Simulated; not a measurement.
# Zr_Al (+1) in a 54-atom cell of AlN (F-43m), part 2 of 2

How does the lattice of AlN (F-43m) respond to Zr_Al at charge +1, and which states lie at the filling edge? The model is a cell of 54 host atoms with 1 Al taken out and 1 Zr put in.

Plane-wave PAW DFT, r2SCAN; relaxation and single points of a defect supercell at fixed charge in a uniform background.

So far: Set-up; Relaxation, r2SCAN.

## 3. Single point on the relaxed structure

Level of this step: plane-wave PAW DFT, r2SCAN; single point of a charged defect supercell on the structure relaxed with r2SCAN; PAW set soft_1.

The relaxed structure is kept and the sampling changed to a 2×2×2 shifted mesh. This run also reports how far each state near the gap is spread.

The sampling is now a 2×2×2 shifted mesh.

File qp1.point/input.yaml:

```yaml
crystal:
  checkpoint: "../qp1.relax.run"
  host: checkpoint
total_charge: 1
basis:
  ecutwfc: 500
  xc_grid: 2
hamiltonian:
  xc: r2scan
  pseudopotentials: { kind: paw, paw: { folder: soft_1 } }
kpoints:
  mp_grid: { grid: [2, 2, 2], shift: [0.5, 0.5, 0.5] }
scf:
  occupations: { method: fermi_dirac, width: 0.01 }
  max_iter: 80
output:
  forces: true
  eigenvalues: true
  charged_corrections:
    epsilon: 4.64
    static_epsilon: 8.51
    defect_position: [0.333333, 0.666667, 0.666667]
  eigenstates: { localisation: true }
  populations: true
  band_densities: [{ bands: [v1, v1] }, { bands: [c1, c1] }]
  write_density: true
  write_potential: true
  volumetric_format: npy
checkpoint:
  read: "../qp1.relax.run"
  write: "../qp1.point.run"
  compress: false
  write_wavefunctions: false
  write_every: 100000
```

Started as:

```sh
> dft run input.yaml --threads 4 --pin off --max-ram 7536MiB --backend cpu --events-out ev --progress --plain --runs-dir out
```

Numbers of over 12 decimals in the logs are rounded to 6 here.

The program printed:

```text
[...]
crystal.checkpoint: the structure is that of <dir>, a `relax` run, at its step 6: its result, under r2scan at a charge of 1 e; 54 atoms read, 0 with a starting moment; crystal.structure_sha256 for this input is
[...]
Crystal: 54 atoms, lattice volume = 563.102 Å³
Basis set: ecut = 500 eV, 14331 PW (Γ), exchange–correlation on 144×144×144 points (8 copies of the dense FFT grid, shifted against one another)
Bands: 166, of which v1, the nominal top of the filled ones, is band 112 counted from 1 (111 counted from 0)
Symmetry: 1 space group operations
[...]
k-points: 4 of 8 (time reversal used)
[...]
SCF iter   7: F=-28730.919806 eV  HF=-28730.919806 eV  |F-HF|=3.00e-9  |Δ(HF+E_count)|=   2.89e-8  Δρ=1.85e-6  dr2=1.46e-8  dr2_τ=2.14e-9  ethr=4.46e-11  ⟨swp⟩=12.5  Hψ=4207  notcnv=0
SCF 1 converged in 7 iterations: F = -28730.919806 eV  dr2 = 1.46e-8
[...]
SCF converged after 7 iterations
Free energy (F): -28730.919806 eV
[...]
Internal energy: -28730.919806 eV  (E = F + TS)
E sigma→0 (E₀):  -28730.919806 eV
Fermi energy:    9.106043 eV
[...]
--- Forces (eV/Å), atoms counted from 1 ---
  atom   1  Al     0.04151280     0.04509470     0.04613808
  atom   2  N     -0.04440105    -0.04339479    -0.04298347
  [... 2 atoms left out ...]
  atom   5  Al     0.04033391     0.02666085     0.00044782
  [... 7 atoms left out ...]
  atom  13  Al     0.04016945     0.00161287     0.02815308
  [... 4 atoms left out ...]
  atom  18  N     -0.09902578    -0.06798163    -0.06654922
  [... 4 atoms left out ...]
  atom  23  Al     0.05126430     0.01941020     0.05007436
  [... 6 atoms left out ...]
  atom  30  N     -0.06993850    -0.09790776    -0.06972296
  atom  31  Al     0.04995743     0.05101055     0.01781216
  [... 2 atoms left out ...]
  atom  34  N     -0.06146773    -0.06241725    -0.10311623
  atom  35  Zr     0.16834102     0.16641164     0.17054806
  atom  36  N     -0.07118614    -0.07190900    -0.07075673
  [... 16 atoms left out ...]
  atom  53  Al     0.02108048     0.05037880     0.04985298
  [... 1 atom left out ...]
  max |Σ_I F_I| component: 5.46e-3 eV/Å
--- Charged-cell corrections in eV (Makov–Payne, q = +1.000 e, ε = 4.640 of the electrons, 8.510 with the ions) ---
[...]
E_corr1          = +0.542727  (monopole, q²α_M/2εL)
  F Makov-Payne    = n/a  (the rows are of the electrons' constant alone; dft place-levels tells what screens the charge)
[...]
--- Band table (eV) ---
[...]
[... further k-points left out ...]
--- Löwdin populations: 54 sites ---
  site symbol       q [e]
     0     Al      1.8789
     1      N      6.0386
  [... 2 atoms left out ...]
     4     Al      1.8897
  [... 7 atoms left out ...]
    12     Al      1.8896
  [... 4 atoms left out ...]
    17      N      5.9267
  [... 4 atoms left out ...]
    22     Al      1.8888
  [... 6 atoms left out ...]
    29      N      5.9267
    30     Al      1.8888
  [... 2 atoms left out ...]
    33      N      5.9270
    34     Zr     10.7163
    35      N      5.9298
  [... 16 atoms left out ...]
    52     Al      1.8888
  [... 1 atom left out ...]
  spilling = 0.007544 (of n_electrons = 224.000000)
--- Band densities, each state counted as filled ---
  window                                       electrons  max residual (eV)  cut levels
  bands: [v1, v1]                               2.000000             3.3e-9           1
  bands: [c1, c1]                               2.000000             1.8e-4           0
```

Wall time 43 s (4 threads of Arm Neoverse V2, shared host); peak memory 2.5 GiB; 2.6 min of CPU time.

In the SCF lines HF is the Harris–Foulkes energy and dr2 the Hartree energy of the density residual, in eV; the loop may stop once dr2 is under the threshold and the program's other checks hold. Hψ counts applications of the Hamiltonian.

Under r2SCAN at a 2×2×2 shifted mesh the largest force component on this structure is 0.17 eV/Å, so it isn't at rest in these settings.

From eigenstates.tsv, first k-point; energies on the run's zero. The participation number counts the atoms that a state is spread over, of 54; bands count from 0.

| spin | band | energy (eV) | occupation | participation | largest share on | share |
| --- | --- | --- | --- | --- | --- | --- |
| both | 106 | 6.694 | 2.00 | 26.0 | N12 | 0.09 |
| both | 107 | 6.699 | 2.00 | 29.0 | N6 | 0.05 |
| both | 108 | 6.806 | 2.00 | 33.1 | N24 | 0.05 |
| both | 109 | 6.807 | 2.00 | 33.1 | N32 | 0.06 |
| both | 110 | 7.016 | 2.00 | 27.8 | N2 | 0.06 |
| both | 111 | 7.016 | 2.00 | 27.8 | N40 | 0.06 |
| both | 112 | 11.805 | 0.00 | 19.6 | Zr35 | 0.18 |
| both | 113 | 11.807 | 0.00 | 10.2 | Zr35 | 0.29 |
| both | 114 | 11.807 | 0.00 | 10.2 | Zr35 | 0.29 |
| both | 115 | 12.220 | 0.00 | 5.8 | Zr35 | 0.39 |
| both | 116 | 12.220 | 0.00 | 5.8 | Zr35 | 0.40 |

Under r2SCAN at the first k-point of a 2×2×2 shifted mesh, the highest filled state is spread over 28 of 54 atoms, and the lowest empty one, 4.79 eV above it, is spread over 20 of 54 atoms.

Valence electrons by atom (Löwdin), nearest atoms first, with the excess over far atoms of the same element, which can also hold differences between inequivalent host sites (the log counts sites from 0):

| atom | distance from the centre (Å) | electrons | excess |
| --- | --- | --- | --- |
| Zr35 | 0.02 | 10.716 | - |
| N36 | 2.02 | 5.930 | -0.114 |
| N18 | 2.03 | 5.927 | -0.117 |
| N30 | 2.03 | 5.927 | -0.117 |
| N34 | 2.04 | 5.927 | -0.116 |
| Al31 | 3.13 | 1.889 | 0.012 |
| Al23 | 3.13 | 1.889 | 0.013 |
| Al53 | 3.13 | 1.889 | 0.012 |

Smooth density of the highest filled band in the ac plane at fractional y = 0.667, through the centre, with atoms of Al and Zr within 0.45 Å of it.

Ten steps, logarithmic in the rise over the least value, from '0' (0.01 × 1e-2 Å⁻³) to '9' (2.67 × 1e-2 Å⁻³), each cell a mean:
```
00123332000123331111123320
33211110011111112444211112
55531000123320003566531013
57753101134542102578753123
56775213224554211468975323
34666425532455311246876422
11245435642244320013565421
00013433445322210001234310
11000121246531000000112110
44420000234420002343210012
56653100244310013566531013
68886310245542102578864213
47998630025665311468986422
25899752003677521247997531
02578753002577641014787631
00246652001355541002456530
11123331001233321001233321
44321110122221112343211112
56653100234432002566531013
67875311246654212578753213
57998531246886422468986322
35899742125898641247997531
02578752002678751114687630
00245552001356641002456530
```
Columns run along a (9.3 Å), rows up along c (9.3 Å). Atoms in or near the plane, at fractional coordinates: Al at (0.00, 0.01), Al at (0.00, 0.33), Al at (0.99, 0.67), Al at (0.33, 0.00), Al at (0.33, 0.33), Zr at (0.33, 0.67), Al at (0.67, 0.00), Al at (0.67, 0.33), Al at (0.67, 0.67).

Smooth density of the lowest empty band in the ac plane at fractional y = 0.667, through the centre, with atoms of Al and Zr within 0.45 Å of it.

Ten steps, logarithmic in the rise over the least value, from '_' (0.01 × 1e-2 Å⁻³) to '@' (7.95 × 1e-2 Å⁻³), each cell a mean:
```
__::==++++++++++--__::----------::____::----------::
::::==++********++--::--========--::__..------======
--::--++****##****==::--========----....::--========
==--::==++**####**++----========----::..::::--======
====----==**####**++----========----::::::::::--====
==------::++########==------------::::::::::..::--==
::::--====++%%%%%%@@%%==------::........::::......::
__::==++****%%%%%%@@@@##++++++==::____..::::::::..__
__::++**####%%%%##%%####********==::__..----------::
::::++**##%%%%%%%%%%%%########****==..::------------
--..--++**##%%%%####******####****==::..------------
--::..--++**######**----++********==--..::----------
::::::::::++**##**++--::--==++**++==::..::::::------
....::::::::==++++==------::--==++==::..::::::::::::
____..::::....----::::--==--::::::::....::::::....__
____..::::--::..____::======--::..____..::----::..__
____::::--------..__::==========::..__::----------..
..__::----------::....--========--::__..----====----
::....::----------....::--======--::....::----====--
--::::::----------::....::--------::......::----==--
--::::::::------::::::::::::------::::::::..::------
::....::::::::::::..::::::..::::::::....::......::--
..__............____..::::........____..........__..
__..--======--::____..::::::::..______..::::::::..__
```
Columns run along a (9.3 Å), rows up along c (9.3 Å). Atoms in or near the plane, at fractional coordinates: Al at (0.00, 0.01), Al at (0.00, 0.33), Al at (0.99, 0.67), Al at (0.33, 0.00), Al at (0.33, 0.33), Zr at (0.33, 0.67), Al at (0.67, 0.00), Al at (0.67, 0.33), Al at (0.67, 0.67).

Electrostatic potential energy in the ac plane at fractional y = 0.667, through the centre, with atoms of Al and Zr within 0.45 Å of it. With pseudopotentials it is smooth inside the atoms' cores, unlike the true potential.

Ten even steps from '_' (-21 eV) to '@' (17 eV), each cell a mean:
```
%%**--**####**==**%%++==**####++==%%%%====####**==++
==----**######**====--==**######++====--==######**==
**++****########****++**####%%%%##**++++**####%%####
##****################**##############**############
##**++**##**++==++##**==++####****####++==**##******
++**++++**++..__..--**++++****==--==++++==++**++--==
++==**####==________::****##++--++**==++******====**
@@++==####++__________--**##**==##@@%%==**####++++@@
@@**--**##**--________..++####++==##%%++==####**==**
====--**####**--________==######++========**####**==
++++++########**==--::--++########**++++**########**
####**##%%########******##############**############
##**==++####****####******####****####++==**##******
++**++==****======++**++++****======**++==++**++====
++==********==++++==++********--++++==++******====**
@@++==######==**@@%%==++####**==##@@##==**####++==@@
@@##==++####++==##@@++==**####++==%%@@++==####**==**
====--++######++==++====**##%%##++==++====**####**==
**++++**########**++==++####%%%%##**++==++##########
####**##############****##############**############
##**==++####******##**==**####****####++==**##******
==**++--****==--==++**====****==--==**++==++**==----
++==********==++##++==******++==****==++******==++##
@@++==######==**@@@@==++####**==%%@@##==**####++++@@
```
Columns run along a (9.3 Å; values clipped at the 3rd and 97th percentile), rows up along c (9.3 Å). Atoms in or near the plane, at fractional coordinates: Al at (0.00, 0.01), Al at (0.00, 0.33), Al at (0.99, 0.67), Al at (0.33, 0.00), Al at (0.33, 0.33), Zr at (0.33, 0.67), Al at (0.67, 0.00), Al at (0.67, 0.33), Al at (0.67, 0.67).

From the caveats of place-levels on the r2SCAN run of this state at a 2×2×2 shifted mesh, each cut to its opening words:

- charge +1: it parts from the run at its places by a charge that spreads by about 2 Å along one vector (1.3 Å or more is wide), by its potential at epsilon 4.64, taken for [...]

## 4. What came out

```yaml
charge: +1
total_moment: none, the run has no spin polarisation
energy_gained_in_the_first_finished_relaxation_of_this_state_as_set_up: 2.69 eV, from the randomly displaced start
largest_displacement_from_the_ideal_sites: 0.14 Å
neighbours_of_zr35: N 2.03, N 2.03, N 2.03, N 2.04, Al 3.13, Al 3.13, Al 3.13, Al 3.14, Al 3.14, Al 3.14, Al 3.14, Al 3.14, Al 3.14, Al 3.15 Å
move_of_zr35_off_its_site: 0.02 Å
highest_filled_state_at_the_first_k_point: spread over 28 of 54 atoms
lowest_empty_state_at_the_first_k_point: 4.79 eV above it, spread over 20 of 54 atoms
```

In words: At charge +1 the cell relaxes by 2.69 eV from its start (a figure that depends in part on that start) in its first finished relaxation; after the last one (r2SCAN) atoms stand up to 0.14 Å from the ideal sites; at the first k-point the highest filled state is spread over 28 of 54 atoms and the lowest empty one lies 4.79 eV above it. place-levels (r2SCAN) holds charge +1 at 0 μB, and puts (+1/0) at 3.81 eV above the valence top, with a gap of 3.92 eV. The energy fell by 2.687 eV from the randomly displaced start; against the sites as typed, N34 ends farthest off, by 0.14 Å, once the mean shift is taken out. Against a neutral run at the same places, place-levels reads the difference in charge as wide (2.00 Å where it is widest against the cell, wide from 1.31 Å); the carrier so read can be that of either run. Keep in mind: r2SCAN makes the gap too small and tends to spread out bound carriers; force components of up to 0.17 eV/Å remain in a run at the final settings.

[Logs are printed without paths, hosts, clocks, repeated set-up lines and the standing remarks that a program may print on its own settings, such as how far it seeks lower states.]

[Hosts, paths, dates, database ids (printed as entryN), source tags and the programs' standing remarks are cut or masked in the printed files.]

[A defect's name tells the site on which it was built; relaxed atoms can leave that site.]

[For some hosts the program warned that the k-mesh of the response run may be too coarse for force constants and the static dielectric constant; such warnings are not shown here.]
